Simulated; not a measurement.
# Band gap of MgI2 (layers cut from the bulk crystal) from density functionals to GW

What gap does each level of theory give for MgI2 (layers cut from the bulk crystal), and in what time?

Method: density functionals, hybrids and G0W0, plane waves, PAW.

### 1. The starting structure

The cell holds 3 atoms: 2 I and 1 Mg. Cell: a = 4.133 Å, b = 4.133 Å, c = 29.900 Å, α = 90.0°, β = 90.0°, γ = 120.0°. It derives from MgI2. Vacuum lies along c.

The structure was relaxed with PBE-D3(BJ). At the settings of the band run the largest force is still 0.09 eV/Å. The runs that relaxed it are not among those shown. Spin-orbit coupling is left out unless a step names it. The Coulomb interaction is cut off across the vacuum.

The logs state that the PAW files were generated under PBE.

### 2. PBE on the 6×6×1 mesh

Levels along a band path and on the mesh show where this functional puts the band edges.

This step: DFT, PBE, plane waves, PAW; PAW set soft_1.

Contents of input.yaml:

```yaml
crystal:
  lattice:
    - [4.1332292702, 0.0, 0.0]
    - [-2.0666146351, 3.5794815476, 0.0]
    - [0.0, 0.0, 29.9]
  atoms:
    - { symbol: I, position: [0.6666666667, 0.3333333333, 0.4437708976] }
    - { symbol: Mg, position: [0.0, 0.0, 0.5] }
    - { symbol: I, position: [0.3333333333, 0.6666666667, 0.5562291024] }
  periodic: [true, true, false]
kpoints:
  mp_grid: { grid: [6, 6, 1] }
  band_path:
    path:
      - [0, 0, 0]
      - [0.5, 0, 0]
      - [0.3333333333333, 0.3333333333333, 0]
      - [0, 0, 0]
    npoints: 10
hamiltonian:
  xc: pbe
  pseudopotentials: { kind: paw, paw: { folder: soft_1 } }
scf:
  occupations: { method: fermi_dirac, width: 0.02 }
  n_extra_bands: 5
output:
  eigenvalues: true
  forces: true
  stress: true
  write_density: true
  write_potential: true
  elf: true
  volumetric_format: npy
```

The run is started by

```sh
> dft run input.yaml --threads 3 --pin off --max-ram 92160MiB --backend cuda --events-out ev --progress --plain --runs-dir out --devices 1 --max-vram 13GiB
```

Numbers of over 12 decimals in the logs are rounded to 6 here.

Output:

```text
scf.n_extra_bands = 5 over 22 filled bands (N_el = 44.0): the run solves 27 bands
GPUs: using 1 of 1 available (devices: 1).
Engine: dft, x86_64-unknown-linux-gnu
Pseudopotentials: kind: paw
Pseudopotential: I, paw, valence charge 17, recommended cutoff 420 eV (normal), soft_1/I.paw
Pseudopotential: Mg, paw, valence charge 10, recommended cutoff 420 eV (normal), soft_1/Mg.paw
Functional definition: PBE
  parameter kappa = 0.804
  parameter beta = 0.066725
  exchange = pbe_x(kappa = kappa, mu = beta*pi^2/3)
  correlation = pbe_c(beta = beta)
device memory: the entry about to start is reckoned to put 4.5 GiB on a device that reports 39.5 GiB free (of which the cap on the GPU budget leaves the run 13.0 GiB)
GPU FFT provider: cuFFT
GPU libraries: cuBLAS 13.8.2, cuFFT 12.4.0, cuSOLVER 12.3.4
Crystal: 3 atoms, lattice volume = 442.365 Å³
Basis set: ecut = 420 eV, 8547 PW (Γ), exchange–correlation on 60×60×400 points (8 copies of the dense FFT grid, shifted against one another)
Bands: 27, of which v1, the nominal top of the filled ones, is band 22 counted from 1 (21 counted from 0)
Symmetry: 12 space group operations
Space group: P-3m1 (ITA 164), of the structure as read, at distance tolerance 7.6e-5 Å
k-points: 7 of 36
Non-local potential: I, projectors of the file, l = 0: 2, l = 1: 2, l = 2: 2, l = 3: 1
Non-local potential: Mg, projectors of the file, l = 0: 3, l = 1: 2, l = 2: 1
PAW form: soft (Blöchl's): semilocal exchange-correlation on the pseudo side does not see the compensation charge
PAW one-centre angular grid: I, 590 points (default); XC on 64 Gauss nodes
PAW one-centre angular grid: Mg, 110 points (default); XC on 64 Gauss nodes
Initial density: superposition of atomic densities (neutral atoms: chi_scale 0, normalization atom)
Initial wavefunctions: pseudopotential atomic-orbital guess
GPU buffer pool allocated for 180000 grid points (all kernels)
GPU transforms: local potential and band sums: pruned to the plane-wave sphere, on 27×27×200
Functional: x = pbe(κ = 0.804, μ = 0.219515), c = pbe(β = 0.066725)
iter 1 solved again at ethr=1.27e-3 eV; its pass at ethr=3.10e-3 eV (dr2=5.61e-1 eV) is discarded
SCF iter   1: F=—  HF=-16953.142130 eV  |F-HF|=—  |Δ(HF+E_count)|=         —  Δρ=7.99e-3  dr2=5.45e-1  ethr=1.27e-3  ⟨swp⟩=1.7  Hψ=1789  notcnv=0
preconditioner: auto → Resta (q_TF=auto, 1.857 Å⁻¹)  ε∞=1.5  [insulator: Δε(μ)=3.980 eV  Ē_g=10.255 eV  σ=0.020 eV  W_gap=1.00  n_scr=46 (ndim 8)  ℏωp=7.1 eV  f_vac=0.752  D(μ)=0.00/eV (n_scr^D=0)  ε∞_Penn≈1.5  vacuum switching on, ρ_ref=7.6e-3 e/Å³]
SCF iter   2: F=—  HF=-16953.017127 eV  |F-HF|=—  |Δ(HF+E_count)|=   1.25e-1  Δρ=3.78e-3  dr2=7.51e-2  ethr=1.24e-3  ⟨swp⟩=4.0  Hψ=337  notcnv=0
SCF iter   3: F=—  HF=-16953.014358 eV  |F-HF|=—  |Δ(HF+E_count)|=   2.77e-3  Δρ=1.48e-3  dr2=2.13e-2  ethr=1.71e-4  ⟨swp⟩=5.3  Hψ=458  notcnv=0
SCF iter   4: F=—  HF=-16953.011555 eV  |F-HF|=—  |Δ(HF+E_count)|=   2.80e-3  Δρ=5.07e-4  dr2=1.27e-3  ethr=4.85e-5  ⟨swp⟩=5.0  Hψ=440  notcnv=0  defer=1
SCF iter   5: F=—  HF=-16953.011680 eV  |F-HF|=—  |Δ(HF+E_count)|=   1.25e-4  Δρ=1.18e-4  dr2=3.44e-5  ethr=2.88e-6  ⟨swp⟩=3.0  Hψ=297  notcnv=0  defer=1
SCF iter   6: F=—  HF=-16953.011920 eV  |F-HF|=—  |Δ(HF+E_count)|=   2.40e-4  Δρ=1.75e-5  dr2=3.56e-6  ethr=7.82e-8  ⟨swp⟩=3.0  Hψ=311  notcnv=0  defer=1
SCF iter   7: F=-16953.011920 eV  HF=-16953.011920 eV  |F-HF|=3.15e-8  |Δ(HF+E_count)|=   2.07e-7  Δρ=2.65e-6  dr2=2.94e-8  ethr=2.27e-10  ⟨swp⟩=19.4  Hψ=2263  notcnv=0
SCF 1 converged in 7 iterations: F = -16953.011920 eV  dr2 = 2.94e-8
  Residual-converged pass: ⟨swp⟩=1.1  Hψ=218  notcnv=0  max |occ|·‖R‖ = 7.0e-9 eV (tolerance 1.0e-8 eV)  dr2=2.94e-8  dr2_onsite=6.22e-9  max |Δocc| = 0.0e0
[...]
device memory: the entry about to start is reckoned to put 3.2 GiB on a device that reports 39.4 GiB free (of which the cap on the GPU budget leaves the run 13.0 GiB)
NSCF: frozen V_eff on 31 k-points
SCF converged after 7 iterations
Free energy (F): -16953.011920 eV
Harris-Foulkes:  -16953.011920 eV  (|F-HF|=3.15e-8)
Internal energy: -16953.011920 eV  (E = F + TS)
E sigma→0 (E₀):  -16953.011920 eV
Fermi energy:    -4.528779 eV
--- Per-component energies (eV) ---
  E_band       = -1615.871201
  E_kinetic    = 389.189471
  E_local      = -73161.691829  (includes V_loc(G=0)·N_el)
  E_nonlocal   = 426.902293
  E_hartree    = 35845.539221
  E_xc         = -242.531446
  E_vxc        = -256.553789  (∫ρ·V_xc dr)
  E_paw        = -9870.598622  (= ΣΔE_a)
  E_vpaw       = -704.796842  (= ΣTr[D̂ρ^β])
  E_aug_tail   = -0.005136  (compensation charges beyond the density's cutoff)
  E_ewald      = 29660.184129
  E_smearing   = -0.000000  (= −TS)
  E_closure    = 0.000000  (closes the sum)
  Σ components = -16953.011920   (vs F -16953.011920, Δ=0.00e0)
--- Forces (eV/Å), atoms counted from 1 ---
  atom   1  I      0.00000000    -0.00000000    -0.08538936
  atom   2  Mg     0.00000000     0.00000000     0.00000000
  atom   3  I      0.00000000     0.00000000     0.08538936
  max |Σ_I F_I| component: 9.25e-18 eV/Å
--- 2D stress c σ (N/m, compression-positive) ---
        0.832502       0.000000       0.000000
        0.000000       0.832502       0.000000
        0.000000       0.000000       0.000000
  P = ½ c Tr σ = 0.8325 N/m
--- Band table (eV; the first three rows and the last of 7) ---
  k-point 0: bands = [... 18 lower, -6.6169, -6.6169, -6.3450, -6.3450, -2.2596, -1.3988 (-1.3988°), -0.3890 (-0.3957°), -0.3141, ... 1 higher]
  k-point 1: bands = [... 18 lower, -7.1518, -6.9377, -6.9118, -6.4373, -1.6068 (-1.6068°), -0.8621 (-0.8622°), -0.2725 (-0.2746°), -0.1582, ... 1 higher]
  k-point 2: bands = [... 18 lower, -7.9055, -7.3404, -6.9738, -6.6907, -2.2523, -0.8735, -0.3704 (-0.3704°), 0.5238, ... 1 higher]
  k-point 6: bands = [... 18 lower, -8.8179, -8.3294, -7.1619, -7.1619, -1.9237, 0.0585, 0.0585, 1.6951, ... 1 higher]
  ° read free of the cell's end (the report's vacuum.weakly_bound_levels)
```

Wall time 7 s (1 × NVIDIA H100 80GB HBM3 (shared by 6 runs) with 3 threads of AMD EPYC 7R13 (Zen 3), shared host); peak memory 1.1 GiB.

Reading the cycles: dr2 is the Hartree energy of the density residual (eV), the measure of convergence; HF is the Harris–Foulkes estimate of the energy, which meets the free energy F at convergence.

Numbers from this step:

- filled bands: 22
- gap: 3.640 eV
- valence top at: Γ
- conduction bottom at: M
- least direct gap: 4.085 eV
- cell height: 29.9 Å
- thickness between outer atoms: 3.363 Å
- ionisation potential (top face): 6.345 eV
- electron affinity (top face): 2.705 eV

Over mesh and path the gap is 3.640 eV, from k = Γ to k = (0.500, 0.000, 0.000). The least direct gap found is 4.085 eV, at k = Γ.

### 3. PBE+SOC on the 6×6×1 mesh

This run has two-component orbitals with spin-orbit coupling.

This step: DFT, PBE with spin-orbit coupling, plane waves, PAW; PAW set soft_1.

Contents of input.yaml:

```yaml
crystal:
  lattice:
    - [4.1332292702, 0.0, 0.0]
    - [-2.0666146351, 3.5794815476, 0.0]
    - [0.0, 0.0, 29.9]
  atoms:
    - { symbol: I, position: [0.6666666667, 0.3333333333, 0.4437708976] }
    - { symbol: Mg, position: [0.0, 0.0, 0.5] }
    - { symbol: I, position: [0.3333333333, 0.6666666667, 0.5562291024] }
  periodic: [true, true, false]
kpoints:
  mp_grid: { grid: [6, 6, 1] }
  band_path:
    path: [[0.0, 0.0, 0.0], [0.5, 0.0, 0.0], [0.3333333333, 0.3333333333, 0.0]]
    npoints: 1
hamiltonian:
  xc: pbe
  pseudopotentials: { kind: paw_fr, paw: { folder: soft_1 } }
scf:
  occupations: { method: fixed }
  n_extra_bands: 10
magnetization:
  noncollinear: true
  spin_orbit: true
output:
  eigenvalues: true
  forces: true
  stress: true
```

Output:

```text
[...]
GPUs: using 1 of 1 available (devices: 1).
[...]
non-collinear run that drives no moment, with spin-orbit: no starting moment large enough to seed its density (crystal.atoms[].spin), no starting occupations that ask for one, no magnetisation constraint and no magnetic field, so the semilocal B_xc is pinned to zero
[...]
GPU FFT provider: cuFFT
GPU libraries: cuBLAS 13.8.2, cuFFT 12.4.0, cuSOLVER 12.3.4
Crystal: 3 atoms, lattice volume = 442.365 Å³
Basis set: ecut = 420 eV, 8547 PW (Γ), exchange–correlation on 60×60×400 points (8 copies of the dense FFT grid, shifted against one another)
Bands: 54, of which v1, the nominal top of the filled ones, is band 44 counted from 1 (43 counted from 0)
Symmetry: 12 space group operations + 12 with time reversal
[...]
k-points: 7 of 36
[...]
atom   2  Mg     0.00000000     0.00000000     0.00000000
  atom   3  I     -0.00000000     0.00000000     0.09704162
  max |Σ_I F_I| component: 4.63e-18 eV/Å
--- 2D stress c σ (N/m, compression-positive) ---
        0.878691       0.000000       0.000000
        0.000000       0.878691       0.000000
        0.000000       0.000000       0.000000
  P = ½ c Tr σ = 0.8787 N/m
--- Band table (eV; the first three rows and the last of 7) ---
  k-point 0: bands = [... 40 lower, -6.2657, -6.2657, -5.9804, -5.9804, -2.2476, -2.2476, -1.3904 (-1.3904°), -1.3904 (-1.3904°), ... 6 higher]
  k-point 1: bands = [... 40 lower, -6.6694, -6.6694, -6.2676, -6.2676, -1.5977 (-1.5977°), -1.5977 (-1.5977°), -0.8565 (-0.8565°), -0.8565 (-0.8565°), ... 6 higher]
  k-point 2: bands = [... 40 lower, -7.0614, -7.0614, -6.4854, -6.4854, -2.2423, -2.2423, -0.8684, -0.8684, ... 6 higher]
  k-point 6: bands = [... 40 lower, -7.1781, -7.1781, -7.0307, -7.0307, -1.9219, -1.9219, 0.0371, 0.0371, ... 6 higher]
  ° read free of the cell's end (the report's vacuum.weakly_bound_levels)
[key lines of the parts left out:]
SCF converged after 7 iterations
Magnetization: |M| = 0.0000 μB,  M = (+0.0000, +0.0000, +0.0000) μB
Free energy (F): -16959.123380 eV
Fermi energy:    -5.980411 eV
```

Wall time 9.4 s (1 × NVIDIA H100 80GB HBM3 (shared by 6 runs) with 3 threads); peak memory 1.1 GiB.

This step gave:

```yaml
gap: 3.286 eV
valence_top_at: Γ
conduction_bottom_at: M
least_direct_gap: 3.733 eV
cell_height: 29.9 Å
thickness_between_outer_atoms: 3.363 Å
ionisation_potential_top_face: 5.980 eV
electron_affinity_top_face: 2.694 eV
```

Over mesh and listed points the gap is 3.286 eV, from k = Γ to k = (0.500, 0.000, 0.000). The least direct gap found is 3.733 eV, at k = Γ. PBE+SOC against PBE: 3.286 − 3.640 = −0.354 eV, with the same mesh, set of files (read in its fully relativistic form for the spin-orbit run) and cutoff, and both edges at the same k points. The spin-orbit run sees mesh and listed points alone, so its gap is an upper bound: the coupling can move an edge off these points, and the change over the zone, its sign included where it is small, is not known.

### 4. HSE06 on the 6×6×1 mesh

HSE06 mixes in a quarter of exact exchange at short range.

This step: DFT, HSE06, plane waves, PAW; PAW set soft_1.

input.yaml, the sections that differ from step 3:

```yaml
hamiltonian:
  xc: hse06
  pseudopotentials: { kind: paw, paw: { folder: soft_1 } }
scf:
  occupations: { method: fixed }
  n_extra_bands: 5
output:
  eigenvalues: true
# crystal, kpoints: as in step 3
# magnetization: removed
```

Output:

```text
[...]
GPUs: using 1 of 1 available (devices: 1).
[...]
davidson cushion auto → on  (no smearing: the cushion is to keep the highest requested band from converging to the state above it; pin scf.eigensolver.cushion to override)
[...]
GPU FFT provider: cuFFT
GPU libraries: cuBLAS 13.8.2, cuFFT 12.4.0, cuSOLVER 12.3.4
Crystal: 3 atoms, lattice volume = 442.365 Å³
Basis set: ecut = 420 eV, 8547 PW (Γ)
[...]
k-point 0: bands = [... 18 lower, -7.3076, -7.3076, -7.0120, -7.0120, -1.9108, -1.0835, -0.2788, -0.1651, ... 1 higher]
  k-point 1: bands = [... 18 lower, -7.8599, -7.6480, -7.6255, -7.1112, -1.2367, -0.5729, -0.1201, 0.1383, ... 1 higher]
  k-point 2: bands = [... 18 lower, -8.6940, -8.0922, -7.6931, -7.3848, -1.9370, -0.5825, -0.0632, 0.7933, ... 1 higher]
  k-point 6: bands = [... 18 lower, -9.6872, -9.1591, -7.8955, -7.8955, -1.5844, 0.4045, 0.4045, 2.0703, ... 1 higher]
  the weakly bound empty levels are not read free of the cell's end (exact_exchange)
[key lines of the parts left out:]
Free energy (F): -16962.913810 eV
Fermi energy:    -7.011980 eV
```

Run time: 29 s. Hardware: 1 × NVIDIA H100 80GB HBM3 (shared by 6 runs) with 3 threads; peak memory 1.4 GiB; 24 s of CPU time.

This step gave:

```
gap                             : 4.597 eV
valence top at                  : Γ
conduction bottom at            : M
least direct gap                : 5.101 eV
ionisation potential (top face) : 7.012 eV
electron affinity (top face)    : 2.415 eV
exact-exchange fraction         : 0.25
```

Over mesh and listed points the gap is 4.597 eV, from k = Γ to k = (0.500, 0.000, 0.000). The least direct gap found is 5.101 eV, at k = Γ. HSE06 against PBE: 4.597 − 3.640 = +0.957 eV, with the same mesh, files and cutoff, and both edges at the same k points.

### 5. G0W0@PBE, 6×6×1 mesh, 526 empty bands, screening to 65 eV, PAW set soft_1 files

G0W0 replaces the xc potential by a self-energy built once from the orbitals of the start. Levels are corrected in the window of bands that the input names, at points of the mesh.

This step: G0W0 on PBE, plane waves, PAW; PAW set soft_1.

input.yaml: that of step 4 with these lines changed.

```diff
@@ -12,7 +12,4 @@
   mp_grid: { grid: [6, 6, 1] }
-  band_path:
-    path: [[0.0, 0.0, 0.0], [0.5, 0.0, 0.0], [0.3333333333, 0.3333333333, 0.0]]
-    npoints: 1
 hamiltonian:
-  xc: hse06
+  xc: pbe
   pseudopotentials: { kind: paw, paw: { folder: soft_1 } }
@@ -20,4 +17,8 @@
   occupations: { method: fixed }
-  n_extra_bands: 5
-output:
-  eigenvalues: true
+  convergence: { dr2_threshold: 1.0e-10 }
+gw:
+  n_empty_bands: 526
+  ecut_chi: 65.0
+  qp_bands: [v2, c2]
+  qp_kpoints: band_edges
+  screening: { model: contour_deformation }
```

Output:

```text
GPUs: using 1 of 1 available (devices: 1).
[...]
GPU FFT provider: cuFFT
GPU libraries: cuBLAS 13.8.2, cuFFT 12.4.0, cuSOLVER 12.3.4
Crystal: 3 atoms, lattice volume = 442.365 Å³
Basis set: ecut = 420 eV, 8547 PW (Γ)
Bands: 27, of which v1, the nominal top of the filled ones, is band 22 counted from 1 (21 counted from 0)
[... 1 set-up line as in the run before ...]
[...]
k-points: 7 of 36
[...]
1    24     -0.8617    -4.2942    -2.8469    -7.9502  0.8402    -0.0447    -0.0527  root
[...]
6    21     -7.1620   -17.0196     1.7155   -13.9368  0.7919    -8.5612    -8.5293  root
     6    22     -7.1620   -17.0196     1.7155   -13.9368  0.7919    -8.5612    -8.5293  root
     6    23     -1.9237    -6.8705    -3.1219   -11.0490  0.8171    -0.8528    -0.8672  root
     6    24      0.0585    -5.1873    -3.1466    -9.3033  0.8231     1.0418     1.0279  root
[key lines of the parts left out:]
SCF converged after 9 iterations
Free energy (F): -16953.011945 eV
Fermi energy:    -6.345027 eV
```

Elapsed: 48 s, on 1 × NVIDIA H100 80GB HBM3 (shared by 6 runs) with 3 threads; peak memory 2.2 GiB; 79 s of CPU time.

Numbers from this step:

| Quantity | Value |
| --- | --- |
| bands summed | 548 |
| plane waves in the screening matrix | 537 |
| G0W0 gap over the corrected points | 5.825 eV |
| k of the valence top | 0, 0, 0 |
| k of the conduction bottom | 0, -0.5, 0 |
| starting gap on the mesh | 3.640 eV |
| Z at the valence top | 0.8003 |
| Z at the conduction bottom | 0.8237 |
| least direct G0W0 gap over the corrected points | 6.275 eV |

Over 6 of 7 irreducible mesh points the G0W0 gap is 5.825 eV, from k = Γ to k = (0.000, -0.500, 0.000). The PBE gap of this run on the mesh is 3.640 eV. The two states that bound the G0W0 gap lie that far apart at the start, so the correction of the gap is 5.825 − 3.640 = +2.185 eV.

### 6. Gap and time by level

Each gap is the least one over the points named; times are wall times on shared hosts, not benchmarks. A G0W0 time includes the run's own self-consistent start. Runs with listed points see these and the mesh alone, so an edge that moves elsewhere is missed. Rows marked * are further runs, not shown as steps, whose inputs differ from the G0W0 step on the same start in the columns given; solver thresholds can differ too. Symmetry makes (0.500, 0.000, 0.000) and (0.000, -0.500, 0.000) one point.

| level | mesh | files, cutoff | bands summed, screening | points | gap (eV) | valence top | conduction bottom | least direct gap (eV) | time |
| --- | --- | --- | --- | --- | --- | --- | --- | --- | --- |
| PBE | 6×6×1 | soft_1 PAW, 420 eV | - | mesh and path | 3.640 | Γ | (0.500, 0.000, 0.000) | 4.085 | 7 s |
| PBE+SOC | 6×6×1 | soft_1 PAW, 420 eV | - | mesh and listed points | 3.286 | Γ | (0.500, 0.000, 0.000) | 3.733 | 9.4 s |
| HSE06 | 6×6×1 | soft_1 PAW, 420 eV | - | mesh and listed points | 4.597 | Γ | (0.500, 0.000, 0.000) | 5.101 | 29 s |
| G0W0@PBE* | 6×6×1 | soft_1 PAW, 420 eV | 238, 36 eV | 6 of 7 irreducible mesh points | 5.700 | Γ | (0.000, -0.500, 0.000) | 6.090 | 27 s |
| G0W0@PBE | 6×6×1 | soft_1 PAW, 420 eV | 548, 65 eV | 6 of 7 irreducible mesh points | 5.825 | Γ | (0.000, -0.500, 0.000) | 6.275 | 48 s |

### 7. What came out

| Property | Result |
| --- | --- |
| PBE, over mesh and path | 3.640 eV |
| PBE+SOC, over mesh and listed points | 3.286 eV |
| HSE06, over mesh and listed points | 4.597 eV |
| G0W0@PBE (548 bands, 6×6×1), over 6 of 7 irreducible mesh points | 5.825 eV |
| known limits | finite bands, screening cutoff and k mesh; no spin-orbit coupling in G0W0; screening cutoff under 40 eV in some runs |

**Reading.** The rows run from 3.286 eV (PBE+SOC) to 5.825 eV (G0W0@PBE (548 bands, 6×6×1)). They differ in bands and screening cutoff of G0W0 and the points over which the gap was sought as well as in level, so only pairs that share these are like for like. PBE+SOC against PBE: 3.286 − 3.640 = −0.354 eV, with the same mesh, set of files (read in its fully relativistic form for the spin-orbit run) and cutoff, and both edges at the same k points. The spin-orbit run sees mesh and listed points alone, so its gap is an upper bound: the coupling can move an edge off these points, and the change over the zone, its sign included where it is small, is not known. HSE06 against PBE: 4.597 − 3.640 = +0.957 eV, with the same mesh, files and cutoff, and both edges at the same k points. G0W0@PBE (548 bands, 6×6×1) moves the gap of its own start on the mesh by 5.825 − 3.640 = +2.185 eV, between the same two levels. Both edges that PBE shows over mesh and path lie at k points where levels were corrected. Levels at other points were not corrected, so a lower G0W0 gap elsewhere in the zone is not ruled out. What spin-orbit coupling does to the G0W0 levels was not computed, so no sum with the G0W0 gap is formed. For G0W0@PBE: from 238 bands and 36 eV to 548 bands and 65 eV the gap moves by 5.825 − 5.700 = +0.125 eV; bands and screening cutoff rise together, so their parts are not told apart. Two runs can't test a law of convergence, so the limit is not known. The G0W0 runs are scalar-relativistic. No pair of G0W0 runs that differ in the mesh alone is shown (6×6×1 is a supercell whose nearest images lie 25 Å apart), so the error from the mesh is not known here. G0W0 is shown with one set of atomic data (soft_1 PAW), so the error from the files is not known here. A screening cutoff under 40 eV is crude: G0W0@PBE with 238 bands at 36 eV.

[Paths, hosts, dates, memory and timing lines, banners, echoed tables and standing remarks are left out of the program output.]

[Logs are printed without paths, hosts, clocks, repeated set-up lines and the standing remarks that a program may print on its own settings, such as how far it seeks lower states.]

[Runs of the session that timed out or met a known fault of the program may be left out.]

[Cells called generated may have been cut or substituted from an entry of the Crystallography Open Database or the Materials Project.]

[Hosts, paths, dates, database ids (printed as entryN), source tags and the programs' standing remarks are cut or masked in the printed files.]
